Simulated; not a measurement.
In doubt: masses and optical values from hybrid runs of this build are listed as unsure (in some of the runs), which bears on the screening that GW takes from such a start; one-shot GW on d or f shells is unsure (in some of the runs), so the values of those runs are not to be relied on.

Consider CsCu2I3 (Cmcm).

```cif
data_structure
_symmetry_space_group_name_H-M 'P 1'
_symmetry_Int_Tables_number 1
_cell_length_a 8.4376
_cell_length_b 8.4376
_cell_length_c 6.0972
_cell_angle_alpha 90.000
_cell_angle_beta 90.000
_cell_angle_gamma 102.628
_cell_volume 423.58
loop_
_atom_site_label
_atom_site_type_symbol
_atom_site_fract_x
_atom_site_fract_y
_atom_site_fract_z
_atom_site_occupancy
Cs1 Cs 0.32780 0.67220 0.25000 1
Cs2 Cs 0.67220 0.32780 0.75000 1
Cu3 Cu 0.85100 0.85100 0.00000 1
Cu4 Cu 0.14900 0.14900 0.50000 1
Cu5 Cu 0.14900 0.14900 0.00000 1
Cu6 Cu 0.85100 0.85100 0.50000 1
I7 I 0.87960 0.12040 0.25000 1
I8 I 0.12040 0.87960 0.75000 1
I9 I 0.83600 0.59800 0.25000 1
I10 I 0.16400 0.40200 0.75000 1
I11 I 0.59800 0.83600 0.75000 1
I12 I 0.40200 0.16400 0.25000 1
```

The cell and positions come from the Crystallography Open Database and are kept as given unless a step says otherwise. Spin-orbit coupling is left out unless a run names it. PAW set soft_2, made with PBE.

Gaps computed with an electronic-structure code without a self-energy: HSE06 3.36 eV, r2SCAN 2.50 eV and PBE0 4.05 eV.

Q: What gap should G0W0 on HSE06 give (2×2×2 mesh, 447 empty bands, screening to 60 eV, default PAW files)?

About 3.94 eV: on its mesh the run moves the gap from 3.36 eV by +0.58 eV. Among the scalar-relativistic levels given, PBE0 is nearest (+0.11 eV). Bands and cutoff are finite, so the gap is not at the basis limit. The miss can reach some tenths of an eV and take either sign; the mesh is an error of its own. The 2×2×2 mesh is coarse for this cell (its supercell is 12 Å along the shortest edge). The RPA ε∞ on it, from the HSE06 start, is 3.42, 3.47 and 3.52; such meshes misread the long-range screening, most where the gap is narrow. A d shell, filled or nearly so, lies near the gap. One-shot GW converges very slowly in bands there, not always from below, and on a semilocal start the gap tends to come out low; starts rich in exact exchange can overshoot instead. The many-body steps are scalar-relativistic: spin-orbit coupling is not in them.

Measured cost of this study's runs, whether or not they are used above (CsCu2I3, 12 atoms), all on 1 × NVIDIA GB200 (shared by up to 2 runs) with 24 threads of Arm Neoverse V2, shared host:

| run | level | k-mesh | cutoff | empty bands | screening cutoff | frequencies | wall time |
| --- | --- | --- | --- | --- | --- | --- | --- |
| SCF and bands | HSE06 | 2×2×2 | 420 eV | – | – | – | 13 s |
| SCF and bands | r2SCAN | 4×4×4 | 500 eV | – | – | – | 3.3 s |
| G0W0 | HSE06 | 2×2×2 | 420 eV | 447 | 60 eV | contour deformation | 31 s |
| SCF and bands | PBE0 | 2×2×2 | 420 eV | – | – | – | 11 s |

[Paths, hosts, dates, memory and timing lines, banners, echoed tables and standing remarks are left out of the program output.]

[Logs are printed without paths, hosts, clocks, repeated set-up lines and the standing remarks that a program may print on its own settings, such as how far it seeks lower states.]

[Runs of the session that timed out or met a known fault of the program may be left out.]

[Cells called generated may have been cut or substituted from an entry of the Crystallography Open Database or the Materials Project.]

[Hosts, paths, dates, database ids (printed as entryN), source tags and the programs' standing remarks are cut or masked in the printed files.]
